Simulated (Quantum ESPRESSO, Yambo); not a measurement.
# Excitons of SnS2 (P-3m1): kernels and approximations, part 2 of 4

Aim: follow the lowest exciton of SnS2 (P-3m1) as the mesh is refined.

Quantum ESPRESSO 7.5 and Yambo 5.3.0; PBE and many-body steps on it, plane waves. Known limits of the many-body steps: not at the basis limit; no spin-orbit coupling; coarse k mesh; bindings not settled in the k mesh.

So far. Step 4 (Screening and self-energy, 3×3×2 mesh, 117 bands …): The gap on the mesh goes from 1.87 eV to 2.76 eV, a correction of +0.89 eV. Step 5 (Empty states on the mesh, 3×3×2 mesh, 32 bands): On this mesh the gap is 1.870 eV.

### 7. Excitons

Optical absorption needs the electron-hole interaction, solved here in a basis of vertical transitions on the mesh.

This step: Bethe-Salpeter equation on PBE with a scissors shift, plane waves, norm-conserving pseudopotentials.

Input file bse3.in:

```
optics
bss
bse
em1s
dipoles
rim_cut
RandQpts= 1000000
RandGvec= 1 RL
Chimod= "HARTREE"
BSKmod= "SEX"
BSEmod= "resonant"
BSSmod= "d"
BSENGexx= 20 Ry
BSENGBlk= 4 Ry
% BSEQptR
 1 | 1 |
%
% BSEBands
 13 | 18 |
%
% BEnRange
 0 | 5 | eV
%
% BDmRange
 0.1 | 0.1 | eV
%
BEnSteps= 101
% BLongDir
 1 | 0 | 0 |
%
% BndsRnXs
 5 | 32 |
%
NGsBlkXs= 4 Ry
% LongDrXs
 1 | 1 | 1 |
%
% KfnQP_E
 0.911 | 1.0 | 1.0 |
%
WRbsWF
FFTGvecs= 38 Ry
```

Command:

```sh
> OMP_NUM_THREADS=1 mpirun -n 8 yambo -F bse3.in -J bse3 -C bse3 > bse3.log
```

The program printed:

```text
 Yambo, version 5.3.0

 [02] CORE Variables Setup
 =========================

  [... cell, symmetries and grids as in the set-up ...]

  [02.05] Energies & Occupations
  ==============================

  [X] === General ===
  [X] Electronic Temperature                        :  0.000000  0.000000 [eV K]
  [X] Bosonic    Temperature                        :  0.000000  0.000000 [eV K]
  [X] Finite Temperature mode                       : no
  [X] El. density                                   :  0.50124E+24 [cm-3]
  [X] Fermi Level                                   :  7.443394 [eV]

  [X] === Gaps and Widths ===
  [X] Conduction Band Min                           :  1.870316 [eV]
  [X] Valence Band Max                              :  0.000000 [eV]
  [X] Filled Bands                                  :  17
  [X] Empty Bands                                   :   18   32
  [X] Direct Gap                                    :  1.920360 [eV]
  [X] Direct Gap localized at k                     :  1
  [X] Indirect Gap                                  :  1.870316 [eV]
  [X] Indirect Gap between kpts                     :   1   4
  [X] Last valence band width                       :  1.427714 [eV]
  [X] 1st conduction band width                     :  1.258404 [eV]

 [03] Transferred momenta grid and indexing
 ==========================================

 [BZ sampling] Q-grid is User defined and/or read from the database

 IBZ Q-points                                      :   6
 BZ  Q-points                                      :  18

 K/Q-points units:
 rlu = crystal or reduced units; cc = cartesian coordinates; iku = interal k-units

 Q [1]          [rlu]:  0.000000  0.000000  0.000000
 Q [2]          [rlu]:  0.000000  0.000000 -0.500000
 Q [3]          [rlu]:  0.71465E-16  0.33333       0.0000
 Q [4]          [rlu]:  0.71465E-16  0.33333     -0.50000
 Q [5]          [rlu]:  0.333333  0.333333  0.000000
 Q [6]          [rlu]:  0.333333  0.333333 -0.500000

  [03.01] X + BSE indexes
  =======================

   [03.01.01] Sigma indexes
   ========================

 [04] Coloumb potential Random Integration (RIM)
 ===============================================

  [04.01] RIM initialization
  ==========================

  * Diagonal components only detected *

  8 x (sBL volume)        :  0.240839 [a.u.]
  sBZ random points       :  1000000
  Points outside the sBZ  :   7994252
  RL volume               :  0.541887 [a.u.]
  Integrated volume       :  0.542276 [a.u.]

  [04.02] RIM integrals
  =====================

  Gamma point sphere radius             :  0.112856 [a.u.]
  Points outside the sphere             :   799564
  [Int_sBZ(q=0) 1/q^2]*(Vol_sBZ)^(-1/3) =:  7.694904
                                 should be <:  7.795600

  Summary of Coulomb integrals for non-metallic bands |Q|[au] RIM/Bare

  Q [1] 0.100000E-4 0.987083 * Q [2] 0.282088 0.996025
  Q [3] 0.351043 1.084584 * Q [4] 0.450339 1.046747
  Q [5] 0.608024 1.029769 * Q [6] 0.670274 1.022835

 [05] External/Internal QP corrections
 =====================================

 [QP_apply] Action to be applied: USER defined scissor

  [05.01]  QP corrections report
  ==============================

  [K+QP] === General ===
  [K+QP] Electronic Temperature                     :  0.000000  0.000000 [eV K]
  [K+QP] Bosonic    Temperature                     :  0.000000  0.000000 [eV K]
  [K+QP] Finite Temperature mode                    : no
  [K+QP] El. density                                :  0.50124E+24 [cm-3]
  [K+QP] Fermi Level                                :  0.000000 [eV]

  [K+QP] === Gaps and Widths ===
  [K+QP] Conduction Band Min                        :  2.781316 [eV]
  [K+QP] Valence Band Max                           :  0.000000 [eV]
  [K+QP] Filled Bands                               :  17
  [K+QP] Empty Bands                                :   18   32
  [K+QP] Direct Gap                                 :  2.831360 [eV]
  [K+QP] Direct Gap localized at k                  :  1
[...]

 [11] Game Over & Game summary
```

This step gave:

```
transitions in the window                                      : 90
direct gap of the transition levels                            : 2.831 eV
lowest state                                                   : 2.602 eV
first strong exciton (over a fiftieth of the strongest listed) : 2.883 eV
binding of the lowest state below the direct gap               : 0.2296 eV
Coulomb term of one mesh cell                                  : 0.3521 eV
```

The binding is 0.65 times the screened Coulomb term of one mesh cell (0.35 eV), so it is not shown settled.

The lowest state lies at 2.602 eV, 0.230 eV under the direct gap.

Lines within 3 meV are set at the lowest of them, and the highest group, which the list may cut short, is left out. Exciton lines, with heights relative to the strongest:

| position (eV) | lines merged | strength, relative |
| --- | --- | --- |
| 2.602 | 1 | 0.0 |
| 2.654 | 1 | 0.0 |
| 2.705 | 2 | 0.2 |
| 2.868 | 2 | 0.2 |
| 2.880 | 3 | 10 |
| 3.086 | 2 | 0.4 |
| 3.095 | 2 | 100 |
| 3.105 | 1 | 0.0 |
| 3.125 | 5 | 3.1 |
| 3.257 | 1 | 0.0 |
| 3.262 | 2 | 12 |
| 3.304 | 1 | 0.0 |

The ε₂ has structure finer than the step of the table below, so its rows give means over 0.2 eV, whole bins alone (the curve runs from 0 to 5 eV). Peaks (eV: height): BSE 3.10: 42.1, 4.35: 55.1; no electron-hole interaction 3.40: 32.7, 4.75: 41.4.

Field along x; broadening 0.1 eV; transition window only. Limits: finite bands, cutoff and mesh; no spin-orbit coupling; coarse k mesh; exciton not shown settled in the k mesh. The ε₂ by photon energy; means over each step:

| photon energy (eV) | BSE | no electron-hole interaction |
| --- | --- | --- |
| 0.2 | 0.103 | 0.0800 |
| 0.4 | 0.117 | 0.0892 |
| 0.6 | 0.134 | 0.100 |
| 0.8 | 0.155 | 0.114 |
| 1.0 | 0.181 | 0.130 |
| 1.2 | 0.215 | 0.150 |
| 1.4 | 0.261 | 0.176 |
| 1.6 | 0.324 | 0.210 |
| 1.8 | 0.415 | 0.256 |
| 2.0 | 0.557 | 0.321 |
| 2.2 | 0.800 | 0.418 |
| 2.4 | 1.28 | 0.573 |
| 2.6 | 2.54 | 0.853 |
| 2.8 | 7.59 | 1.46 |
| 3.0 | 25.7 | 3.33 |
| 3.2 | 25.6 | 12.9 |
| 3.4 | 7.91 | 27.7 |
| 3.6 | 6.04 | 11.4 |
| 3.8 | 6.72 | 4.71 |
| 4.0 | 8.54 | 3.51 |
| 4.2 | 26.4 | 6.87 |
| 4.4 | 38.4 | 8.28 |
| 4.6 | 9.12 | 19.5 |
| 4.8 | 6.83 | 30.8 |

### 8. Triplet (no exchange term)

bse4.in, as its differences from bse3.in of step 7:

```diff
@@ -12,3 +12,3 @@
 BSSmod= "d"
-BSENGexx= 20 Ry
+BSENGexx= 1 RL
 BSENGBlk= 4 Ry
```

Command:

```sh
> OMP_NUM_THREADS=1 mpirun -n 8 yambo -F bse4.in -J bse4,bse3_W -C bse4 > bse4.log
```

The program printed:

```text
 Yambo, version 5.3.0

 [02] CORE Variables Setup
 =========================

  [... cell, symmetries and grids as in the set-up ...]

  [02.05] Energies & Occupations
  ==============================

  [X] === General ===
  [X] Electronic Temperature                        :  0.000000  0.000000 [eV K]
  [X] Bosonic    Temperature                        :  0.000000  0.000000 [eV K]
  [X] Finite Temperature mode                       : no
  [X] El. density                                   :  0.50124E+24 [cm-3]
  [X] Fermi Level                                   :  7.443394 [eV]

  [X] === Gaps and Widths ===
  [X] Conduction Band Min                           :  1.870316 [eV]
  [X] Valence Band Max                              :  0.000000 [eV]
  [X] Filled Bands                                  :  17
  [X] Empty Bands                                   :   18   32
  [X] Direct Gap                                    :  1.920360 [eV]
  [X] Direct Gap localized at k                     :  1
  [X] Indirect Gap                                  :  1.870316 [eV]
  [X] Indirect Gap between kpts                     :   1   4
  [X] Last valence band width                       :  1.427714 [eV]
  [X] 1st conduction band width                     :  1.258404 [eV]

 [03] Transferred momenta grid and indexing
 ==========================================

 IBZ Q-points                                      :   6
 BZ  Q-points                                      :  18

 K/Q-points units:
 rlu = crystal or reduced units; cc = cartesian coordinates; iku = interal k-units

 Q [1]          [rlu]:  0.000000  0.000000  0.000000
 Q [2]          [rlu]:  0.000000  0.000000 -0.500000
 Q [3]          [rlu]:  0.71465E-16  0.33333       0.0000
[...]

 [11] Game Over & Game summary
[key lines of the parts left out:]
```

The lowest triplet lies at 2.488 eV; without spin-orbit coupling triplets are dark, so no spectrum is read.

### 9. Empty states on the mesh, 6×6×4 mesh, 32 bands

This step: Quantum ESPRESSO 7.5; DFT, PBE, plane waves, norm-conserving pseudopotentials.

Input file pw.in:

```
&control
  calculation = 'nscf'
  prefix = 'x'
  outdir = 'o'
  pseudo_dir = 'pseudo'
/
&system
  ibrav = 0
  nat = 3
  ntyp = 2
  ecutwfc = 84.0
  nbnd = 32
  force_symmorphic = .true.
/
&electrons
  conv_thr = 1e-9
  electron_maxstep = 80
  diago_full_acc = .true.
  diago_thr_init = 5e-6
/
ATOMIC_SPECIES
  Sn 118.71 Sn.upf
  S 32.06 S.upf
CELL_PARAMETERS angstrom
  3.6455998776 0.0000000284 0.0000000000
  -1.8227999634 3.1571820918 0.0000000000
  0.0000000000 0.0000000000 5.8934000000
ATOMIC_POSITIONS crystal
  Sn 0.0000000000 0.0000000000 0.0000000000
  S 0.3333333333 0.6666666667 0.2527495428
  S 0.6666666667 0.3333333333 0.7472504572
K_POINTS automatic
  6 6 4 0 0 0
```

Command:

```sh
> OMP_NUM_THREADS=1 mpirun -n 8 pw.x -nk 4 -in pw.in > pw.out
```

The program printed:

```text
[banner, memory and clock lines left out]
Program PWSCF v.7.5 starts

     Atomic positions and unit cell read from directory:
     o/x.save/

     Message from routine setup:
     using ibrav=0 with symmetry is DISCOURAGED, use correct ibrav instead

     bravais-lattice index     =            0
     lattice parameter (alat)  =       6.8892  a.u.
     unit-cell volume          =     457.7530 (a.u.)^3
     number of atoms/cell      =            3
     number of atomic types    =            2
     number of electrons       =        34.00
[...]
7.4434   9.3638  11.1719  12.9221  12.9221  16.3131  16.9771  16.9771
[...]
k = 0.0000 0.0000 0.1546 (  5918 PWs)   bands (ev):

[...]
k = 0.0000 0.0000-0.3093 (  5936 PWs)   bands (ev):

[...]
7.2731  10.5721  11.2348  12.6562  12.6562  16.0726  16.4102  16.4102
    17.4012  19.6875  20.1633  20.1633  20.2418  20.6994  20.6994  22.8767

          k =-0.0000 0.1925 0.0000 (  5917 PWs)   bands (ev):

     [... further k-points ...]

     highest occupied, lowest unoccupied level (ev):     7.4434    8.8877

     XML data file, pseudopotentials, collected wavefunctions
```

Wall time 5.2 s (8 MPI ranks); peak memory 0.45 GiB.

Numbers from this step:

| Quantity | Value |
| --- | --- |
| gap | 1.444 eV |
| k of the valence top | 0, 0, 0 |
| k of the conduction bottom | 0, -0.5, 0.25 |
| least direct gap | 1.885 eV |
| k points computed | 24 |
| lowest point of the top converged band, above the valence top | 14.13 eV |

On this mesh the gap is 1.444 eV.

### 10. Conversion and set-up

This step: Yambo 5.3.0; conversion and set-up on PBE, plane waves, norm-conserving pseudopotentials.

Command:

```sh
> (cd o/x.save; p2y > p2y.log; mv SAVE ../..); yambo > setup.log
```

The program printed:

```text
 Yambo, version 5.3.0

 [02] CORE Variables Setup
 =========================

  [02.01] Unit cells
  ==================

  Cell kind             :  HCP
  Atoms in the cell     :  Sn  S
  number of Sn atoms    :  1
  number of S  atoms    :  2

  List of atomic masses
  Mass of Sn    :  118.7100
  Mass of S     :  32.06000

  List of atomic coordinates    : [cc]
  Sn1       :  0.000000  0.000000  0.000000  order 1
  S1       : -0.313360E-7   3.97747      2.81485     order 2
  S2       :  3.444593  1.988737  8.322063  order 3

[...]
Q [ 1]         [rlu]:  0.000000  0.000000  0.000000
 Q [ 2]         [rlu]:  0.000000  0.000000  0.250000
 Q [ 3]         [rlu]:  0.000000  0.000000 -0.500000
[...]
Q [ 8]         [rlu]:  0.71465E-16  0.33333      0.25000
 Q [ 9]         [rlu]:  0.71465E-16  0.33333     -0.50000
 Q [10]         [rlu]: -0.10720E-15 -0.50000       0.0000
     [... 12 further rows ...]
 Q [23]         [rlu]:  0.71465E-16  0.33333     -0.25000
 Q [24]         [rlu]: -0.166667  0.500000 -0.250000

  [03.01] X indexes
  =================

   [03.01.01] Sigma indexes
   ========================

 [06] Game Over & Game summary
```

(Continued in part 3 of 4.)

[Paths, hosts, dates, memory and timing lines, banners, echoed tables and standing remarks are left out of the program output.]

[Logs are printed without paths, hosts, clocks, repeated set-up lines and the standing remarks that a program may print on its own settings, such as how far it seeks lower states.]

[Runs of the session that timed out or met a known fault of the program may be left out.]

[Hosts, paths, dates, database ids (printed as entryN), source tags and the programs' standing remarks are cut or masked in the printed files.]
